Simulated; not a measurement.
## Charge state 0 of W_Ga in GaN (F-43m)

Aim: the structure, spin and electronic states of W_Ga in GaN (F-43m) with charge 0. The model is a cell of 54 host atoms with 1 Ga taken out and 1 W put in.

Main program and level: unnamed code; plane-wave PAW DFT, r2SCAN; relaxation and single points of a defect supercell.

**1. Set-up**

The cell holds 54 atoms: 26 Ga, 27 N and 1 W. Cell: a = 9.542 Å, b = 9.542 Å, c = 9.542 Å, α = 60.0°, β = 60.0°, γ = 60.0°. It derives from GaN (space group F-43m). Nearest the centre at fractional (0.333, 0.667, 0.667): W35 at 0.00 Å, N30 at 1.95 Å, N18 at 1.95 Å, N34 at 1.95 Å, N36 at 1.95 Å, Ga33 at 3.18 Å, Ga17 at 3.18 Å, Ga29 at 3.18 Å.

Coordinates:

```xyz
54
Lattice="0.0000 6.7473 6.7473 6.7473 0.0000 6.7473 6.7473 6.7473 0.0000" Properties=species:S:1:pos:R:3 pbc="T T T"
Ga    0.0000    0.0000    0.0000
N     1.1245    1.1245    1.1245
Ga    2.2491    2.2491    0.0000
N     3.3736    3.3736    1.1245
Ga    4.4982    4.4982    0.0000
N     5.6227    5.6227    1.1245
Ga    2.2491    0.0000    2.2491
N     3.3736    1.1245    3.3736
Ga    4.4982    2.2491    2.2491
N     5.6227    3.3736    3.3736
Ga    6.7473    4.4982    2.2491
N     7.8718    5.6227    3.3736
Ga    4.4982    0.0000    4.4982
N     5.6227    1.1245    5.6227
Ga    6.7473    2.2491    4.4982
N     7.8718    3.3736    5.6227
Ga    8.9964    4.4982    4.4982
N    10.1209    5.6227    5.6227
Ga    0.0000    2.2491    2.2491
N     1.1245    3.3736    3.3736
Ga    2.2491    4.4982    2.2491
N     3.3736    5.6227    3.3736
Ga    4.4982    6.7473    2.2491
N     5.6227    7.8718    3.3736
Ga    2.2491    2.2491    4.4982
N     3.3736    3.3736    5.6227
Ga    4.4982    4.4982    4.4982
N     5.6227    5.6227    5.6227
Ga    6.7473    6.7473    4.4982
N     7.8718    7.8718    5.6227
Ga    4.4982    2.2491    6.7473
N     5.6227    3.3736    7.8718
Ga    6.7473    4.4982    6.7473
N     7.8718    5.6227    7.8718
W     8.9964    6.7473    6.7473
N    10.1209    7.8718    7.8718
Ga    0.0000    4.4982    4.4982
N     1.1245    5.6227    5.6227
Ga    2.2491    6.7473    4.4982
N     3.3736    7.8718    5.6227
Ga    4.4982    8.9964    4.4982
N     5.6227   10.1209    5.6227
Ga    2.2491    4.4982    6.7473
N     3.3736    5.6227    7.8718
Ga    4.4982    6.7473    6.7473
N     5.6227    7.8718    7.8718
Ga    6.7473    8.9964    6.7473
N     7.8718   10.1209    7.8718
Ga    4.4982    4.4982    8.9964
N     5.6227    5.6227   10.1209
Ga    6.7473    6.7473    8.9964
N     7.8718    7.8718   10.1209
Ga    8.9964    8.9964    8.9964
N    10.1209   10.1209   10.1209
```

The host's dielectric constants go in as inputs: 6.00 for the electrons alone, 10.56 with the ions, computed on the host (DFPT, PBEsol, on the r2SCAN cell), and a cell off the functional's own equilibrium shifts the ionic part.

The cell's shortest repeat is 9.5 Å.

The run is spin-polarised, with the moment locked to 1 μB.

**2. Relaxing the atoms, r2SCAN**

Random displacements of about 0.05 Å break the site symmetry at the start, so that the relaxation can reach a distorted minimum if there is one. Forces are taken on a 2×2×2 shifted mesh. The electron count is odd, so at least one spin is unpaired; this run locks the moment at 1 μB.

File q0_M1.relax/input.yaml:

```yaml
crystal:
  lattice:
    - [0.0, 6.74729083, 6.74729083]
    - [6.74729083, 0.0, 6.74729083]
    - [6.74729083, 6.74729083, 0.0]
  atoms:
    - { symbol: Ga, position: [0.0, 0.0, 0.0] }
    - { symbol: "N", position: [0.08333333, 0.08333333, 0.08333333] }
    - { symbol: Ga, position: [0.0, 0.0, 0.33333333] }
    - { symbol: "N", position: [0.08333333, 0.08333333, 0.41666667] }
    - { symbol: Ga, position: [0.0, 0.0, 0.66666667] }
    - { symbol: "N", position: [0.08333333, 0.08333333, 0.75] }
    - { symbol: Ga, position: [0.0, 0.33333333, 0.0] }
    - { symbol: "N", position: [0.08333333, 0.41666667, 0.08333333] }
    - { symbol: Ga, position: [0.0, 0.33333333, 0.33333333] }
    - { symbol: "N", position: [0.08333333, 0.41666667, 0.41666667] }
    - { symbol: Ga, position: [0.0, 0.33333333, 0.66666667] }
    - { symbol: "N", position: [0.08333333, 0.41666667, 0.75] }
    - { symbol: Ga, position: [0.0, 0.66666667, 0.0] }
    - { symbol: "N", position: [0.08333333, 0.75, 0.08333333] }
    - { symbol: Ga, position: [0.0, 0.66666667, 0.33333333] }
    - { symbol: "N", position: [0.08333333, 0.75, 0.41666667] }
    - { symbol: Ga, position: [0.0, 0.66666667, 0.66666667] }
    - { symbol: "N", position: [0.08333333, 0.75, 0.75] }
    - { symbol: Ga, position: [0.33333333, 0.0, 0.0] }
    - { symbol: "N", position: [0.41666667, 0.08333333, 0.08333333] }
    - { symbol: Ga, position: [0.33333333, 0.0, 0.33333333] }
    - { symbol: "N", position: [0.41666667, 0.08333333, 0.41666667] }
    - { symbol: Ga, position: [0.33333333, 0.0, 0.66666667] }
    - { symbol: "N", position: [0.41666667, 0.08333333, 0.75] }
    - { symbol: Ga, position: [0.33333333, 0.33333333, 0.0] }
    - { symbol: "N", position: [0.41666667, 0.41666667, 0.08333333] }
    - { symbol: Ga, position: [0.33333333, 0.33333333, 0.33333333] }
    - { symbol: "N", position: [0.41666667, 0.41666667, 0.41666667] }
    - { symbol: Ga, position: [0.33333333, 0.33333333, 0.66666667] }
    - { symbol: "N", position: [0.41666667, 0.41666667, 0.75] }
    - { symbol: Ga, position: [0.33333333, 0.66666667, 0.0] }
    - { symbol: "N", position: [0.41666667, 0.75, 0.08333333] }
    - { symbol: Ga, position: [0.33333333, 0.66666667, 0.33333333] }
    - { symbol: "N", position: [0.41666667, 0.75, 0.41666667] }
    - { symbol: W, position: [0.33333333, 0.66666667, 0.66666667], spin: 1.0 }
    - { symbol: "N", position: [0.41666667, 0.75, 0.75] }
    - { symbol: Ga, position: [0.66666667, 0.0, 0.0] }
    - { symbol: "N", position: [0.75, 0.08333333, 0.08333333] }
    - { symbol: Ga, position: [0.66666667, 0.0, 0.33333333] }
    - { symbol: "N", position: [0.75, 0.08333333, 0.41666667] }
    - { symbol: Ga, position: [0.66666667, 0.0, 0.66666667] }
    - { symbol: "N", position: [0.75, 0.08333333, 0.75] }
    - { symbol: Ga, position: [0.66666667, 0.33333333, 0.0] }
    - { symbol: "N", position: [0.75, 0.41666667, 0.08333333] }
    - { symbol: Ga, position: [0.66666667, 0.33333333, 0.33333333] }
    - { symbol: "N", position: [0.75, 0.41666667, 0.41666667] }
    - { symbol: Ga, position: [0.66666667, 0.33333333, 0.66666667] }
    - { symbol: "N", position: [0.75, 0.41666667, 0.75] }
    - { symbol: Ga, position: [0.66666667, 0.66666667, 0.0] }
    - { symbol: "N", position: [0.75, 0.75, 0.08333333] }
    - { symbol: Ga, position: [0.66666667, 0.66666667, 0.33333333] }
    - { symbol: "N", position: [0.75, 0.75, 0.41666667] }
    - { symbol: Ga, position: [0.66666667, 0.66666667, 0.66666667] }
    - { symbol: "N", position: [0.75, 0.75, 0.75] }
  host:
    repeats: [3, 3, 3]
    atoms:
      - { symbol: Ga, position: [0.0, 0.0, 0.0] }
      - { symbol: "N", position: [0.25, 0.25, 0.25] }
basis:
  ecutwfc: 500
  xc_grid: 2
hamiltonian:
  xc: r2scan
  pseudopotentials: { kind: paw, paw: { folder: soft_1 } }
kpoints:
  mp_grid: { grid: [2, 2, 2], shift: [0.5, 0.5, 0.5] }
magnetization:
  spin_polarized: true
  initial_magnetization: 1
  spin_locking: { lock_magnetization: hard }
scf:
  occupations: { method: fixed }
  max_iter: 100
output:
  forces: true
  charged_corrections:
    epsilon: 6.0
    static_epsilon: 10.56
    defect_position: [0.333333, 0.666667, 0.666667]
relax:
  f_tol: 0.02
  max_steps: 80
  random_displacement: { amplitude: 0.05, seed: 3651 }
checkpoint:
  write: "../q0_M1.relax.run"
  compress: false
  write_wavefunctions: true
  write_every: 100000
```

Started as:

```bash
$ dft run input.yaml --threads 4 --pin off --max-ram 15073MiB --backend cpu --events-out ev --progress --plain --runs-dir out
```

Numbers of over 12 decimals in the logs are rounded to 6 here.

The program printed:

```text
[... repeated set-up lines and file paths are left out, and long positions are rounded to six places ...]
Warning: This run holds its total moment fixed (magnetization.spin_locking.lock_magnetization: hard) and mixes its density by anderson or broyden (scf.mixing.algorithm, typed or taken by auto). [...]
Engine: dft, aarch64-unknown-linux-gnu
Pseudopotentials: kind: paw
Pseudopotential: Ga, paw, valence charge 13, recommended cutoff 500 eV (meta_gga), soft_1/Ga.paw
Pseudopotential: N, paw, valence charge 5, recommended cutoff 500 eV (meta_gga), soft_1/N.paw
Pseudopotential: W, paw, valence charge 14, recommended cutoff 500 eV (meta_gga), soft_1/W.paw
Functional definition: r2SCAN
  parameter k0 = 0.174
  parameter k1 = 0.065
  parameter a1 = 4.9479
  exchange = r2scan_x(k0 = k0, k1 = k1, a1 = a1)
  correlation = r2scan_c
Crystal: 54 atoms, lattice volume = 614.353 Å³
Basis set: ecut = 500 eV, 15593 PW (Γ), exchange–correlation on 144×144×144 points (8 copies of the dense FFT grid, shifted against one another)
Bands: 298, of which v1, the nominal top of the filled ones, is band 244 counted from 1 (243 counted from 0)
Symmetry: 1 space group operations
k-points: 4 of 8 (time reversal used)
Non-local potential: Ga, projectors of the file, l = 0: 2, l = 1: 2, l = 2: 3, l = 3: 1
Non-local potential: N, projectors of the file, l = 0: 2, l = 1: 2, l = 2: 1
Non-local potential: W, projectors of the file, l = 0: 3, l = 1: 2, l = 2: 2, l = 3: 1
PAW form: soft (Blöchl's): semilocal exchange-correlation on the pseudo side does not see the compensation charge
PAW frozen core: Ga, regenerated for the run's functional (the file was generated under x = pbe(κ = 0.804, μ = 0.219515), c = pbe(β = 0.066725))
PAW frozen core: N, regenerated for the run's functional (the file was generated under x = pbe(κ = 0.804, μ = 0.219515), c = pbe(β = 0.066725))
PAW frozen core: W, regenerated for the run's functional (the file was generated under x = pbe(κ = 0.804, μ = 0.219515), c = pbe(β = 0.066725))
PAW one-centre angular grid: Ga, 590 points (default); XC on 160 Gauss nodes
PAW one-centre angular grid: N, 302 points (default); XC on 160 Gauss nodes
PAW one-centre angular grid: W, 590 points (default); XC on 160 Gauss nodes
Initial density: superposition of atomic densities (chi_scale 0.1, normalization cell, long waves kept (reshape's long-wave potential 0.28 eV rms))
Starting moments: Σ|m| = 1 μB on 1 of 54 sites
Initial wavefunctions: pseudopotential atomic-orbital guess
Functional: x = r2scan, c = r2scan; τ floored in thin density (d = 2e-4 eV/Å³)
SCF iter   1: F=—  HF=-119382.474589 eV  |F-HF|=—  |Δ(HF+E_count)|=         —  Δρ=6.47e-2 (↑6.47e-2 ↓6.04e-2)  dr2=1.14e2  dr2_τ=2.40e0  dr2_m=3.59e-1  M=1.000 μB ∫|m|=1.086 μB  β_m=1.20  ethr=3.10e-3  ⟨swp⟩=4.1  Hψ=6341  notcnv=0  defer=412
preconditioner: auto → Resta (q_TF=auto, 2.625 Å⁻¹)  ε∞=4.4  [insulator: Δε(μ)=0.237 eV  Ē_g=17.711 eV  n_scr=168 (ndim 8)  ℏωp=32.8 eV  f_vac=0.000  ε∞_Penn≈4.4]
spin=Collinear: Resta preconditioning applied to the charge; magnetization (m = ρ↑ − ρ↓) channel mixes plain (no charge-response kernel on spin).
SCF iter   2: F=—  HF=-119365.144588 eV  |F-HF|=—  |Δ(HF+E_count)|=    1.73e1  Δρ=3.80e-2 (↑3.80e-2 ↓3.66e-2)  dr2=2.32e1  dr2_τ=5.28e-1  dr2_m=2.13e-1  M=1.000 μB ∫|m|=1.110 μB  β_m=1.20  ethr=3.10e-3  ⟨swp⟩=3.0  Hψ=4613  notcnv=0  defer=419  κ⁻¹=1.0e0(r=1)
SCF iter   3: F=—  HF=-119364.242444 eV  |F-HF|=—  |Δ(HF+E_count)|=   9.02e-1  Δρ=2.42e-2 (↑2.42e-2 ↓2.34e-2)  dr2=8.65e0  dr2_τ=4.73e-2  dr2_m=2.65e-2  M=1.000 μB ∫|m|=1.785 μB  β_m=1.20  ethr=3.10e-3  ⟨swp⟩=2.0  Hψ=3644  notcnv=0  defer=400  κ⁻¹=6.7e-2(r=2)
SCF iter   4: F=—  HF=-119364.058961 eV  |F-HF|=—  |Δ(HF+E_count)|=   1.83e-1  Δρ=1.12e-2 (↑1.06e-2 ↓1.12e-2)  dr2=1.66e0  dr2_τ=2.20e-2  dr2_m=2.71e-2  M=1.000 μB ∫|m|=2.338 μB  β_m=1.20  ethr=1.78e-3  ⟨swp⟩=2.2  Hψ=4286  notcnv=0  defer=409  κ⁻¹=1.1e-2(r=3)
SCF iter   5: F=—  HF=-119364.067699 eV  |F-HF|=—  |Δ(HF+E_count)|=   8.74e-3  Δρ=5.81e-3 (↑5.77e-3 ↓5.81e-3)  dr2=5.18e-1  dr2_τ=6.17e-3  dr2_m=2.67e-3  M=1.000 μB ∫|m|=2.279 μB  β_m=1.20  ethr=3.41e-4  ⟨swp⟩=2.6  Hψ=4108  notcnv=0  defer=420  κ⁻¹=3.4e-3(r=4)
SCF iter   6: F=—  HF=-119364.059219 eV  |F-HF|=—  |Δ(HF+E_count)|=   8.48e-3  Δρ=2.07e-3 (↑2.07e-3 ↓1.99e-3)  dr2=6.62e-2  dr2_τ=8.30e-4  dr2_m=1.54e-3  M=1.000 μB ∫|m|=2.226 μB  β_m=1.20  ethr=1.06e-4  ⟨swp⟩=2.5  Hψ=4182  notcnv=0  defer=420  κ⁻¹=6.1e-4(r=5)
SCF iter   7: F=—  HF=-119364.081937 eV  |F-HF|=—  |Δ(HF+E_count)|=   2.27e-2  Δρ=1.49e-3 (↑1.46e-3 ↓1.49e-3)  dr2=2.77e-2  dr2_τ=1.56e-4  dr2_m=4.42e-5  M=1.000 μB ∫|m|=2.246 μB  β_m=1.20  ethr=1.36e-5  ⟨swp⟩=2.5  Hψ=4026  notcnv=0  defer=420  κ⁻¹=9.3e-5(r=6)
SCF iter   8: F=—  HF=-119364.095572 eV  |F-HF|=—  |Δ(HF+E_count)|=   1.36e-2  Δρ=7.27e-4 (↑7.27e-4 ↓6.53e-4)  dr2=5.63e-3  dr2_τ=5.40e-5  dr2_m=6.33e-5  M=1.000 μB ∫|m|=2.253 μB  β_m=1.20  ethr=5.69e-6  ⟨swp⟩=2.1  Hψ=3934  notcnv=0  defer=420  κ⁻¹=3.9e-5(r=7)
SCF iter   9: F=—  HF=-119364.097547 eV  |F-HF|=—  |Δ(HF+E_count)|=   1.97e-3  Δρ=1.94e-4 (↑1.82e-4 ↓1.94e-4)  dr2=7.78e-4  dr2_τ=4.40e-6  dr2_m=1.31e-5  M=1.000 μB ∫|m|=2.250 μB  β_m=1.20  ethr=1.16e-6  ⟨swp⟩=2.0  Hψ=4291  notcnv=0  defer=420  κ⁻¹=4.6e-6(r=8)
[...]
relax step   7: F+E_penalty+E_count = -119365.54466743 eV  Δ(F+E_penalty+E_count) = -1.337e-2 eV  max|allowed force component| = 3.959e-1 eV/Å  Δτ_max = 0.0993 Å  (12 SCF iters, accepted)
relax step   8: F+E_penalty+E_count = -119365.54770571 eV  Δ(F+E_penalty+E_count) = -3.038e-3 eV  max|allowed force component| = 2.118e-1 eV/Å  Δτ_max = 0.0257 Å  (5 SCF iters, dr2 threshold 6.81e-5 eV, accepted)
relax step   9: F+E_penalty+E_count = -119365.55558506 eV  Δ(F+E_penalty+E_count) = -7.879e-3 eV  max|allowed force component| = 7.674e-2 eV/Å  Δτ_max = 0.0272 Å  (7 SCF iters, dr2 threshold 1.28e-5 eV, accepted)
relax step  10: F+E_penalty+E_count = -119365.55632339 eV  Δ(F+E_penalty+E_count) = -7.383e-4 eV  max|allowed force component| = 1.188e-2 eV/Å  Δτ_max = 0.0106 Å  (7 SCF iters, dr2 threshold 7.73e-7 eV, accepted)
[...]
relax step  11: F+E_penalty+E_count = -119365.55632349 eV  Δ(F+E_penalty+E_count) = -1.072e-7 eV  max|allowed force component| = 1.159e-2 eV/Å  Δτ_max = 0.0000 Å  (3 SCF iters, accepted)
NSCF: frozen V_eff on 4 k-points
the band table was solved once a step of the walk had ended and its energy, with any forces and stress, was formed, with the checks that follow a solve (9212 applications of the Hamiltonian). They found nothing against the state; [...]
iter 1 solved again at ethr=1.04e-11 eV; its pass at ethr=3.10e-3 eV (dr2=5.05e-8 eV) is discarded
SCF iter   1: F=—  HF=-119365.556323 eV  |F-HF|=—  |Δ(HF+E_count)|=         —  Δρ=1.53e-6 (↑1.37e-6 ↓1.53e-6)  dr2=5.05e-8  dr2_τ=3.74e-10  dr2_m=5.23e-10  M=1.000 μB ∫|m|=2.361 μB  β_m=1.20  ethr=1.04e-11  ⟨swp⟩=1.0  Hψ=6624  notcnv=0
SCF iter   2: F=-119365.556323 eV  HF=-119365.556323 eV  |F-HF|=1.30e-8  |Δ(HF+E_count)|=   1.15e-8  Δρ=1.12e-6 (↑1.07e-6 ↓1.12e-6)  dr2=3.12e-8  dr2_τ=1.76e-10  dr2_m=3.73e-11  M=1.000 μB ∫|m|=2.361 μB  ethr=1.04e-11  ⟨swp⟩=3.0  Hψ=6073  notcnv=0
SCF 12 converged in 2 iterations: F = -119365.556323 eV  dr2 = 3.12e-8
NSCF: frozen V_eff on 4 k-points
the band table was solved once a step of the walk had ended and its energy, with any forces and stress, was formed, with the checks that follow a solve (7113 applications of the Hamiltonian). They found nothing against the state; [...]
SCF converged after 2 iterations
Stability not checked: this state was not tested for a lower state beside it, because the mixer in use, unlike msr1, does not test its closes by its own steps (another_mixer; see scf.mixing.algorithm and scf.lower_state_search)
Magnetization: 1.0000 μB (244.0000 up, 243.0000 down)
Absolute magnetization: 2.3743 μB (∫|ρ↑−ρ↓|, with the PAW one-centre terms)
Spin contamination: 1.0024 ħ² per cell (⟨S²⟩ above its minimum at these occupations)
Per-site moments (μB) at R_I (Å): [(-0.000296175, 0.802921), (-0.0032236, 0.802442), (-0.000234119, 0.802953), [... 51 left out ...]
Free energy (F): -119365.556323 eV
Harris-Foulkes:  -119365.556323 eV  (|F-HF|=1.30e-8)
Internal energy: -119365.556323 eV  (E = F + TS)
E sigma→0 (E₀):  -119365.556323 eV
Fermi energy:    12.543270 (↑ 11.883790, ↓ 12.592440) eV
--- Per-component energies (eV) ---
  E_band       = -505.973940
  E_kinetic    = 6815.163550
  E_local      = -37578.057864  (includes V_loc(G=0)·N_el)
  E_nonlocal   = -1366.631220
  E_hartree    = 23666.446606
  E_xc         = -3323.822492
  E_vxc        = -3980.178592  (∫ρ·V_xc dr)
  E_paw        = -64414.912034  (= ΣΔE_a)
  E_vpaw       = -11946.069135  (= ΣTr[D̂ρ^β])
  E_aug_tail   = 0.000532  (compensation charges beyond the density's cutoff)
  E_vtau       = 216.905219  (kinetic-family band-sum trace: ∫τ·v_τ [+ j·A + Jᵃ·Aᵃ] dr)
  E_ewald      = -43145.377300
  E_core_change = -18.366102  (= ΣΔE_core)
  E_smearing   = -0.000000  (= −TS)
  E_closure    = 0.000000  (closes the sum)
  Σ components = -119365.556323   (vs F -119365.556323, Δ=0.00e0)
--- Forces (eV/Å), atoms counted from 1 ---
  atom   1  Ga    -0.00289929     0.00102544     0.00572433
  atom   2  N      0.00101989    -0.00002357     0.00068418
  [... 14 atoms left out ...]
  atom  17  Ga     0.00121536     0.00363402     0.00548369
  atom  18  N     -0.01020376     0.00669829     0.00579260
  [... 6 atoms left out ...]
  atom  25  Ga     0.00254704     0.00089387     0.00287621
  [... 3 atoms left out ...]
  atom  29  Ga    -0.00382495     0.00414861     0.00263530
  atom  30  N     -0.00555551    -0.00296122     0.00484106
  [... 2 atoms left out ...]
  atom  33  Ga    -0.00283220     0.00241658     0.00634092
  atom  34  N     -0.00875139     0.00466300    -0.00416910
  atom  35  W      0.01149301    -0.00035474     0.00515874
  atom  36  N     -0.00421498     0.00273723    -0.00134957
  [... 10 atoms left out ...]
  atom  47  Ga     0.00295632    -0.00370586    -0.00516411
  [... 7 atoms left out ...]
  max |Σ_I F_I| component: 4.87e-3 eV/Å
--- Band table (eV; the first three rows and the last of 8) ---
  k-point 0 ↑: bands = ["-64.7004", "-28.7042", "-28.7009", "-28.3277", [... 290 left out ...] "18.9417", "19.2059", "19.2268", "19.3081"]
  k-point 1 ↑: bands = ["-64.7004", "-28.7042", "-28.7009", "-28.3277", [... 290 left out ...] "18.7497", "19.0845", "19.1458", "19.2570"]
  [... further k-points left out ...]
--- Relaxed structure (11 steps of the walk, 10 accepted, 0 SCFs on fresh bases) ---
  F+E_penalty+E_count = -119365.55632349 eV   max|allowed force component| = 1.159e-2 eV/Å
  atoms:
    - { symbol: Ga, position: [-0.002098, 0.000630, 0.000831] }
    - { symbol: N, position: [0.081830, 0.083770, 0.083963] }
    [... 14 atoms left out ...]
    - { symbol: Ga, position: [-0.002311, 0.667604, 0.667805] }
    - { symbol: N, position: [0.082331, 0.750347, 0.750519] }
    [... 6 atoms left out ...]
    - { symbol: Ga, position: [0.329597, 0.330606, 0.005790] }
    [... 3 atoms left out ...]
    - { symbol: Ga, position: [0.329525, 0.330625, 0.667487] }
    - { symbol: N, position: [0.416086, 0.405303, 0.756011] }
    [... 2 atoms left out ...]
    - { symbol: Ga, position: [0.329510, 0.667290, 0.330834] }
    - { symbol: N, position: [0.416034, 0.755835, 0.405549] }
    - { symbol: W, position: [0.356574, 0.658839, 0.659105] }
    - { symbol: N, position: [0.415793, 0.756031, 0.756190] }
    [... 10 atoms left out ...]
    - { symbol: Ga, position: [0.667798, 0.336820, 0.664437] }
    [... 7 atoms left out ...]
```

The job ended after 24 min (4 threads of Arm Neoverse V2, shared host; peak memory 6.2 GiB; 1.6 h of CPU time).

The steps of the relaxation:

```tsv
step	energy less that of the first step (eV)	largest force component (eV/Å)
1	0.0000	1.5227
2	-1.0454	0.7803
3	-1.3551	0.5491
4	-1.3885	0.4531
5	-1.4334	0.2987
6	-1.3263	0.9178
7	-1.4468	0.3959
8	-1.4499	0.2118
9	-1.4577	0.0767
10	-1.4585	0.0119
11	-1.4585	0.0116
```

Relaxation step 6 was tried and not accepted.

The atoms that moved most (Å, from the sites as typed, ahead of the random displacement, the mean shift of all atoms taken out):

```tsv
atom	dx	dy	dz	length
W35	-0.109	0.109	0.109	0.188
N36	0.078	0.039	0.039	0.096
N30	-0.041	0.040	-0.076	0.095
N34	-0.040	-0.076	0.040	0.095
Ga23	0.040	-0.017	0.018	0.046
Ga31	0.039	0.017	-0.017	0.046
Ga33	-0.017	-0.039	-0.017	0.046
Ga29	-0.017	-0.017	-0.039	0.046
```

The largest force component ends at 0.0116 eV/Å, within the tolerance of 0.02 eV/Å. The energy fell by 1.46 eV, counted from the randomly displaced start.

Neighbours of W35 at the end:

```tsv
atom	distance (Å)
N36	1.986
N30	1.986
N34	1.986
N18	2.137
Ga53	3.021
Ga47	3.022
Ga51	3.022
Ga25	3.227
Ga31	3.227
Ga29	3.228
Ga23	3.228
Ga21	3.228
Ga33	3.228
```

(Part 1 of 2 ends here.)

[Logs are printed without paths, hosts, clocks, repeated set-up lines and the standing remarks that a program may print on its own settings, such as how far it seeks lower states.]

[Hosts, paths, dates, database ids (printed as entryN), source tags and the programs' standing remarks are cut or masked in the printed files.]

[A defect's name tells the site on which it was built; relaxed atoms can leave that site.]

[For some hosts the program warned that the k-mesh of the response run may be too coarse for force constants and the static dielectric constant; such warnings are not shown here.]
